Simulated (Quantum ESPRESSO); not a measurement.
# Near-edge structure at the Rh L₃ edge of AlRh (Pm-3m), part 2 of 3

Aim: the near-edge shape at the Rh L₃ edge of AlRh (Pm-3m), and what the core hole does to it.

Quantum ESPRESSO 7.5; X-ray absorption near-edge structure, plane-wave PAW PBEsol, one-electron final states by a Lanczos continued fraction.

So far. Step 2 (Ground state of the crystal): The mesh shows no gap, so the system is treated as a metal and the core electron is put at the Fermi level (neutral cell). Step 3 (Spectrum without a core hole, Rh atom 1): Main maxima below 30 eV (height): 0.7 eV (1.64) and 4.7 eV (1.48). At an L edge the dipole rule selects empty d (and weakly s) states on the absorber, and the strong line at the onset measures the empty part of its d band.

### 6. Supercell with XCH, Rh atom 1

Level of this step: plane-wave PAW DFT, PBEsol, scalar-relativistic, self-consistent field (Quantum ESPRESSO).

The holes are 6.0 Å apart. The excited electron is kept in the cell, where it fills the lowest empty states and screens the hole.

scf.in

```
&control
   calculation='scf', prefix='x', pseudo_dir='../pp', outdir='tmp', tprnfor=.true.
/
&system
   ibrav=0, nat=16, ntyp=3, nbnd=100
   ecutwfc=55, ecutrho=560
   occupations='smearing', smearing='mv', degauss=0.015
/
&electrons
   conv_thr=1.6e-07, electron_maxstep=120
   mixing_beta=0.5
/
ATOMIC_SPECIES
Rh0 1.0 Rh.pbesol-spn-kjpaw-2pch.UPF
Rh 1.0 Rh.pbesol-spn-kjpaw.UPF
Al 1.0 Al.pbesol-nl-kjpaw.UPF
CELL_PARAMETERS angstrom
  5.95464494 0.00000000 0.00000000
  0.00000000 5.95464494 0.00000000
  0.00000000 0.00000000 5.95464494
ATOMIC_POSITIONS crystal
Rh0  0.25000000 0.25000000 0.25000000
Rh   0.25000000 0.25000000 0.75000000
Rh   0.25000000 0.75000000 0.25000000
Rh   0.75000000 0.25000000 0.25000000
Rh   0.25000000 0.75000000 0.75000000
Rh   0.75000000 0.25000000 0.75000000
Rh   0.75000000 0.75000000 0.25000000
Rh   0.75000000 0.75000000 0.75000000
Al   0.00000000 0.00000000 0.00000000
Al   0.00000000 0.00000000 0.50000000
Al   0.00000000 0.50000000 0.00000000
Al   0.50000000 0.00000000 0.00000000
Al   0.00000000 0.50000000 0.50000000
Al   0.50000000 0.00000000 0.50000000
Al   0.50000000 0.50000000 0.00000000
Al   0.50000000 0.50000000 0.50000000
K_POINTS automatic
4 4 4 0 0 0
```

On the command line:

```
OMP_NUM_THREADS=1 mpirun --oversubscribe --bind-to none -np 4 pw.x -nk 4 -in scf.in > scf.out
```

The log of the run:

```text
     [... banner and references ...]
[banner, memory and clock lines left out]
using ibrav=0 with symmetry is DISCOURAGED, use correct ibrav instead

     G-vector sticks info

     bravais-lattice index     =            0
     lattice parameter (alat)  =      11.2526  a.u.
     unit-cell volume          =    1424.8338 (a.u.)^3
     number of atoms/cell      =           16
     number of atomic types    =            3
     number of electrons       =       161.00
     number of Kohn-Sham states=          100
     kinetic-energy cutoff     =      55.0000  Ry
     charge density cutoff     =     560.0000  Ry
     scf convergence threshold =      1.6E-07
     mixing beta               =       0.5000
     number of iterations used =            8  plain     mixing
     Exchange-correlation= SLA  PW   PSX  PSC
                           (   1   4  10   8   0   0   0)

     celldm(1)=  11.252648  celldm(2)=   0.000000  celldm(3)=   0.000000
     celldm(4)=   0.000000  celldm(5)=   0.000000  celldm(6)=   0.000000

     crystal axes: (cart. coord. in units of alat)
               a(1) = (   1.000000   0.000000   0.000000 )
               a(2) = (   0.000000   1.000000   0.000000 )
               a(3) = (   0.000000   0.000000   1.000000 )

     reciprocal axes: (cart. coord. in units 2 pi/alat)
               b(1) = (  1.000000  0.000000  0.000000 )
               b(2) = (  0.000000  1.000000  0.000000 )
               b(3) = (  0.000000  0.000000  1.000000 )

     PseudoPot. #1 for Rh:     Pseudo is Projector augmented-wave + core cor, Zval = 18.0

     PseudoPot. #2 for Rh:     Pseudo is Projector augmented-wave + core cor, Zval = 17.0

[...]
Davidson diagonalization with overlap
     ethr =  1.37E-10,  avg # of iterations =  2.4

     End of self-consistent calculation

          k = 0.0000 0.0000 0.0000 (  9795 PWs)   bands (ev):

   -65.6316 -61.6605 -61.6570 -61.6570 -61.6278 -61.5526 -61.5526 -61.5519
   -32.9004 -32.9004 -32.9004 -29.6736 -29.6736 -29.6736 -29.6503 -29.6503
   -29.6503 -29.6461 -29.6461 -29.6461 -29.5227 -29.5227 -29.5227 -29.4863
[...]
16.6663  16.6663  17.3002  17.3002  17.4502  18.9074  19.9228  19.9228
    19.9228  20.4986  20.4986  20.5259  21.4023  21.4023  21.4023  22.1522
    22.1522  22.1522  23.7419  23.7419

     [... bands of 9 further k-points ...]

     the Fermi energy is    17.1777 ev

!    total energy              =   -4054.66747004 Ry
     total all-electron energy =    -80167.809557 Ry
     estimated scf accuracy    <       0.00000003 Ry
     smearing contrib. (-TS)   =      -0.00179899 Ry
     internal energy E=F+TS    =   -4054.66567104 Ry

     The total energy is F=E-TS. E is the sum of the following terms:
     one-electron contribution =    -736.20260073 Ry
     hartree contribution      =     472.08302414 Ry
     xc contribution           =    -259.72964781 Ry
     ewald contribution        =   -1336.78672800 Ry
     one-center paw contrib.   =   -2194.02971864 Ry

     convergence has been achieved in  11 iterations

     Forces acting on atoms (cartesian axes, Ry/au):

     atom    1 type  1   force =     0.00000000    0.00000000    0.00000000
     atom    2 type  2   force =     0.00000000    0.00000000    0.00000000
     atom    3 type  2   force =     0.00000000    0.00000000    0.00000000
[...]
atom   15 type  3   force =     0.00486964    0.00486964   -0.00486964
     atom   16 type  3   force =     0.00486964    0.00486964    0.00486964

     Total force =     0.023856     Total SCF correction =     0.000101

     XML data file, charge density, pseudopotentials, collected wavefunctions
```

It took 2 min on 4 MPI ranks of Arm Neoverse V1, shared host; peak memory 0.52 GiB.

Energy with the hole: -1090738.615 eV, cores included.

### 7. Spectrum with XCH, Rh atom 1

The Lanczos recursion gives the spectrum without computing empty bands; each polarisation needs a run of its own on the full k mesh. xe0 is set between filled and empty states, and states below it are cut, here at the Fermi level, which holds the excited electron. The file of filecore holds the core orbital, taken from the hole-free data set.

xspectra.in

```
&input_xspectra
   calculation='xanes_dipole', edge='L3'
   prefix='x', outdir='tmp', xiabs=1, xe0=17.1777
   xonly_plot=.false., x_save_file='xanes.sav'
   xniter=3000, xcheck_conv=20, xerror=0.005
   xcoordcrys=.false., xepsilon(1)=1, xepsilon(2)=0, xepsilon(3)=0
/
&plot
   xnepoint=501, xemin=-10, xemax=70, terminator=.true., cut_occ_states=.true.
   xgamma=0.4
/
&pseudos
   filecore='../Rh.wfc'
/
&cut_occ
   cut_desmooth=0.1, cut_stepl=0.05, cut_stepu=0.05, cut_ierror=1e-5
/
4 4 4 0 0 0
```

On the command line:

```
OMP_NUM_THREADS=1 mpirun --oversubscribe --bind-to none -np 4 xspectra.x -nk 4 -in xspectra.in > xspectra.out
```

The log of the run:

```text
     [... banner and references ...]
Reading input_file

     calculation: xanes_dipole

     xepsilon  [cartesian coordinates]:   1.000000   0.000000   0.000000

     xonly_plot: FALSE
        => complete calculation: Lanczos + spectrum plot

     filecore (core-wavefunction file): ../Rh.wfc

     main plot parameters:
        cut_occ_states: TRUE
        gamma_mode:  constant
        -> using xgamma [eV]:  0.40
        xemin [eV]: -10.00
        xemax [eV]:  70.00
        xnepoint:  501
        xe0 [eV]:  17.177700 (energy zero read in input file)

     WARNING: variable ef_r is obsolete

                      Reading SCF save directory: x.save

     tmp/x.save/

     Exchange-correlation= PBESOL
                           (   1   4  10   8   0   0   0)

     G-vector sticks info

                           Getting the Fermi energy

     From SCF save directory:
        ehomo [eV]:   17.5041 (highest occupied level)
        elumo [eV]:   17.5440 (lowest occupied level)
        ef    [eV]:   17.5041

     -> ef (in eV) will be written in x_save_file

                           Energy zero of the spectrum

     -> ef will NOT be used as energy zero of the spectrum
       (because xe0 read in input file)

     G-vector sticks info

     bravais-lattice index     =            0
     lattice parameter (alat)  =      11.2526  a.u.
     unit-cell volume          =    1424.8338 (a.u.)^3
     number of atoms/cell      =           16
     number of atomic types    =            3
     number of electrons       =       161.00
     number of Kohn-Sham states=          100
     kinetic-energy cutoff     =      55.0000  Ry
     charge density cutoff     =     560.0000  Ry
     Exchange-correlation= PBESOL
                           (   1   4  10   8   0   0   0)

     celldm(1)=  11.252648  celldm(2)=   0.000000  celldm(3)=   0.000000
     celldm(4)=   0.000000  celldm(5)=   0.000000  celldm(6)=   0.000000

     crystal axes: (cart. coord. in units of alat)
               a(1) = (   1.000000   0.000000   0.000000 )
               a(2) = (   0.000000   1.000000   0.000000 )
               a(3) = (   0.000000   0.000000   1.000000 )

     reciprocal axes: (cart. coord. in units 2 pi/alat)
               b(1) = (  1.000000  0.000000  0.000000 )
               b(2) = (  0.000000  1.000000  0.000000 )
               b(3) = (  0.000000  0.000000  1.000000 )

     PseudoPot. #1 for Rh:     Pseudo is Projector augmented-wave + core cor, Zval = 18.0

     PseudoPot. #2 for Rh:     Pseudo is Projector augmented-wave + core cor, Zval = 17.0

     PseudoPot. #3 for Al:     Pseudo is Projector augmented-wave + core cor, Zval =  3.0

     atomic species   valence    mass     pseudopotential
     Rh0              18.00     1.00000     Rh( 1.00)
     Rh               17.00     1.00000     Rh( 1.00)
     Al                3.00     1.00000     Al( 1.00)

     48 Sym. Ops., with inversion, found

   Cartesian axes

     site n.     atom                  positions (alat units)
         1        Rh0    tau(   1) = (   0.2500000   0.2500000   0.2500000  )
         2        Rh     tau(   2) = (   0.2500000   0.2500000   0.7500000  )
         3        Rh     tau(   3) = (   0.2500000   0.7500000   0.2500000  )
         4        Rh     tau(   4) = (   0.7500000   0.2500000   0.2500000  )
         5        Rh     tau(   5) = (   0.2500000   0.7500000   0.7500000  )
         6        Rh     tau(   6) = (   0.7500000   0.2500000   0.7500000  )
         7        Rh     tau(   7) = (   0.7500000   0.7500000   0.2500000  )
         8        Rh     tau(   8) = (   0.7500000   0.7500000   0.7500000  )
         9        Al     tau(   9) = (   0.0000000   0.0000000   0.0000000  )
        10        Al     tau(  10) = (   0.0000000   0.0000000   0.5000000  )
        11        Al     tau(  11) = (   0.0000000   0.5000000   0.0000000  )
        12        Al     tau(  12) = (   0.5000000   0.0000000   0.0000000  )
        13        Al     tau(  13) = (   0.0000000   0.5000000   0.5000000  )
[...]
k(    5) = (   0.0000000   0.2500000   0.0000000), wk =   0.0312500
[...]
k(   62) = (   0.7500000   0.7500000   0.2500000), wk =   0.0312500
        k(   63) = (   0.7500000   0.7500000   0.5000000), wk =   0.0312500
        k(   64) = (   0.7500000   0.7500000   0.7500000), wk =   0.0312500

     Dense  grid:   318961 G-vectors     FFT dimensions: (  90,  90,  90)

     Smooth grid:    78517 G-vectors     FFT dimensions: (  54,  54,  54)

     The potential is recalculated from file :
     tmp/x.save/charge-density

     Starting wfcs are  112 atomic wfcs
     Checking if some PAW data can be deallocated...

               Reading core wavefunction file for the absorbing atom

     ../Rh.wfc successfully read

                              Attributing the PAW radii
                     for the absorbing atom [units: Bohr radius]

        PAW proj 1: r_paw(l= 0)= 2.10  (1.5*r_cut)
        PAW proj 2: r_paw(l= 0)= 2.10  (1.5*r_cut)
        PAW proj 3: r_paw(l= 1)= 1.95  (1.5*r_cut)
        PAW proj 4: r_paw(l= 1)= 1.95  (1.5*r_cut)
        PAW proj 5: r_paw(l= 2)= 2.55  (1.5*r_cut)
        PAW proj 6: r_paw(l= 2)= 2.55  (1.5*r_cut)

        NB: The calculation will not necessary use all these r_paw values.
            - For a edge in the electric-dipole approximation,
              only the r_paw(l=1) values are used.
            - For a K edge in the electric-quadrupole approximation,
              only the r_paw(l=2) values are used.

            - For a L2 or L3 edge in the electric-quadrupole approximation,

              all projectors (s, p and d) are used.

                          Starting XANES calculation
                     in the electric dipole approximation
     Method of calculation based on the Lanczos recursion algorithm
        - STEP 1: Construction of a kpoint-dependent Lanczos basis,
          in which the Hamiltonian is tridiagonal (each 'iter'
          corresponds to the calculation of one more Lanczos vector)
        - STEP 2: Calculation of the cross-section as a continued fraction
          averaged over the k-points.

     ... Begin STEP 1 ...

        Radial transition matrix element(s) used in the calculation of the
        initial vector of the Lanczos basis (|tilde{phi}_abs> normalized)
l =  2    Radial matrix element proj. ( 1)=    0.02870975
l =  2    Radial matrix element proj. ( 2)=    0.03858438
l =  0    Radial matrix element proj. ( 1)=    0.00768773
l =  0    Radial matrix element proj. ( 2)=    0.00626817
NB: the    16 k-point are not all listed below because npool=  4

               Lanczos Number                 1  of            4

        |-------------------------------------------------------------
        ! k-point #     1:  ( 0.0000,  0.0000,  0.0000),  0.0312,   1
        |-------------------------------------------------------------
        |   Norm of the initial Lanczos vector: 0.17437468E-01
        |   Estimated error at iter     20:   1.00549088
        |   Estimated error at iter     40:   0.42946162
        |   Estimated error at iter     60:   0.30391496
        |   Estimated error at iter     80:   0.41154957
        |   Estimated error at iter    100:   0.21944931
[...]
!   => CONVERGED at iter    420 with error=  0.00394086
        |-------------------------------------------------------------
        ! k-point #     2:  ( 0.0000,  0.0000,  0.2500),  0.0312,   1
        |-------------------------------------------------------------
        |   Norm of the initial Lanczos vector: 0.17437606E-01
[...]
|   Estimated error at iter    480:   0.00765570
        |   Estimated error at iter    500:   0.00712414
        |   Estimated error at iter    520:   0.00723188
        !   => CONVERGED at iter    540 with error=  0.00484345
        |-------------------------------------------------------------
     [... 61 further k-points ...]
        ! k-point #    16:  ( 0.0000,  0.7500,  0.7500),  0.0312,   1
        |-------------------------------------------------------------
        |   Norm of the initial Lanczos vector: 0.17436903E-01

     Results of STEP 1 successfully written in x_save_file
     x_save_file name:
     ->  xanes.sav
     x_save_file version:  2

     ... End STEP 1 ...

     ... Begin STEP 2 ...

     The spectrum is calculated using the following parameters:
        xe0 [eV]:   17.1777
        the occupied states are elimintate from the spectrum
        xemin [eV]: -10.00
        xemax [eV]:  70.00
        xnepoint:  501
        constant broadening parameter [eV]:    0.400
        Core level energy [eV]:  -3004.
         (from electron binding energy of neutral atoms in X-ray data booklet)

     Cross-section successfully written in xanes.dat

     ... End STEP 2 ...

                                END JOB XSpectra
```

Elapsed: 6.3 min, on 4 MPI ranks; peak memory 0.39 GiB.

The Rh L₃ spectrum, Rh atom 1, excited-electron core hole (neutral cell) (energy from the energy zero of the input (xe0, at the border of filled and empty states); intensity scaled to a mean of 1 over the first 20 eV; folded afterwards to Lorentzian half width 1.06 eV up to 4 eV, rising linearly to 1.75 eV at 25 eV; the points at xe0, where the cut of filled states can leave a spike, are interpolated):

```
E (eV)  intensity
  -2.0       0.24
  -1.5       0.31
  -1.0       0.43
  -0.5       0.62
   0.0       0.88
   0.5       1.07
   1.0       1.11
   1.5       1.09
   2.0       1.07
   2.5       1.07
   3.0       1.18
   3.5       1.36
   4.0       1.50
   4.5       1.56
   5.0       1.52
   5.5       1.46
   6.0       1.42
   6.5       1.37
   7.0       1.30
   7.5       1.21
   8.0       1.12
   8.5       1.04
   9.0       0.96
   9.5       0.90
  10.0       0.86
  10.5       0.84
  11.0       0.82
  11.5       0.81
  12.0       0.79
  12.5       0.77
  13.0       0.76
  13.5       0.76
  14.0       0.76
  14.5       0.76
  15.0       0.76
  15.5       0.78
  16.0       0.79
  16.5       0.80
  17.0       0.80
  17.5       0.80
  18.0       0.80
  18.5       0.81
  19.0       0.81
  19.5       0.78
  20.0       0.73
  20.5       0.68
  21.0       0.65
  21.5       0.64
  22.0       0.63
  22.5       0.62
  23.0       0.60
  23.5       0.57
  24.0       0.55
  24.5       0.54
  25.0       0.55
  25.5       0.56
  26.0       0.59
  26.5       0.61
  27.0       0.65
  27.5       0.67
  28.0       0.69
  28.5       0.70
  29.0       0.70
  29.5       0.70
  30.0       0.69
  30.5       0.68
  31.0       0.68
  31.5       0.68
  32.0       0.69
```

Main maxima below 30 eV (height): 0.9 eV (1.12), 4.6 eV (1.56) and 18.8 eV (0.81). 

### 8. Spectrum with XCH, other settings, Rh atom 1

Another set-up is tried: cut_occ_states from yes to no.

xspectra.in: that of step 7 with these lines changed.

```diff
@@ -8,3 +8,3 @@
 &plot
-   xnepoint=501, xemin=-10, xemax=70, terminator=.true., cut_occ_states=.true.
+   xnepoint=501, xemin=-10, xemax=70, terminator=.true., cut_occ_states=.false.
    xgamma=0.4
@@ -17,2 +17,2 @@
 /
-4 4 4 0 0 0
+2 2 2 0 0 0
```

The log of the run:

```text
     [... banner and references ...]
Reading input_file

     calculation: xanes_dipole

     xepsilon  [cartesian coordinates]:   1.000000   0.000000   0.000000

     xonly_plot: FALSE
        => complete calculation: Lanczos + spectrum plot

     filecore (core-wavefunction file): ../Rh.wfc

     main plot parameters:
        cut_occ_states: FALSE
        gamma_mode:  constant
        -> using xgamma [eV]:  0.40
        xemin [eV]: -10.00
        xemax [eV]:  70.00
        xnepoint:  501
        xe0 [eV]:  17.177700 (energy zero read in input file)

[...]
x_save_file name:
     ->  xanes.sav
     x_save_file version:  2

     ... End STEP 1 ...

     ... Begin STEP 2 ...

     The spectrum is calculated using the following parameters:
        xe0 [eV]:   17.1777
        the occupied states are NOT eliminated from the spectrum
        xemin [eV]: -10.00
        xemax [eV]:  70.00
        xnepoint:  501
        constant broadening parameter [eV]:    0.400
        Core level energy [eV]:  -3004.
         (from electron binding energy of neutral atoms in X-ray data booklet)

     Cross-section successfully written in xanes.dat

     ... End STEP 2 ...

                                END JOB XSpectra
```

Elapsed: 40 s, on 4 MPI ranks; peak memory 0.38 GiB.

The run finished. A setting was moved off its sound value on purpose, so it serves as a test and not as the result.

The fault put into the input: transitions to filled states aren't cut.

This run also has another mesh (2×2×2 against 4×4×4), so part of the 46 % r.m.s. difference comes from the mesh. Another feature, at -3.0 eV (5.72), becomes the highest below 24 eV; the one at 4.6 eV (1.56) is now at 3.4 eV (1.55).

```csv
E (eV),first run,this run
-2.0,0.24,3.56
-0.5,0.62,2.52
1.0,1.11,1.55
2.5,1.07,1.34
4.0,1.50,1.43
5.5,1.46,1.37
7.0,1.30,1.25
8.5,1.04,0.88
10.0,0.86,0.82
11.5,0.81,0.79
13.0,0.76,0.60
14.5,0.76,0.59
16.0,0.79,0.80
17.5,0.80,0.75
19.0,0.81,0.63
20.5,0.68,0.53
22.0,0.63,0.53
23.5,0.57,0.51
25.0,0.55,0.48
26.5,0.61,0.54
28.0,0.69,0.60
29.5,0.70,0.56
31.0,0.68,0.56
```

(Part 2 of 3 ends here.)

[Banner, clock and machine lines of the logs are left out without a mark of their own.]

[Logs are printed without paths, hosts, clocks, repeated set-up lines and the standing remarks that a program may print on its own settings, such as how far it seeks lower states.]

[Hosts, paths, dates, database ids (printed as entryN), source tags and the programs' standing remarks are cut or masked in the printed files.]

[Lists of maxima count a maximum above −3 eV only where it reaches 4 % of the highest in the window and stands out from its surroundings by 2 % of it (1.5 % where it reaches 55 %); shoulders and weaker maxima are passed over, and of the rest the first, up to two pre-edge ones and the few strongest are named.]
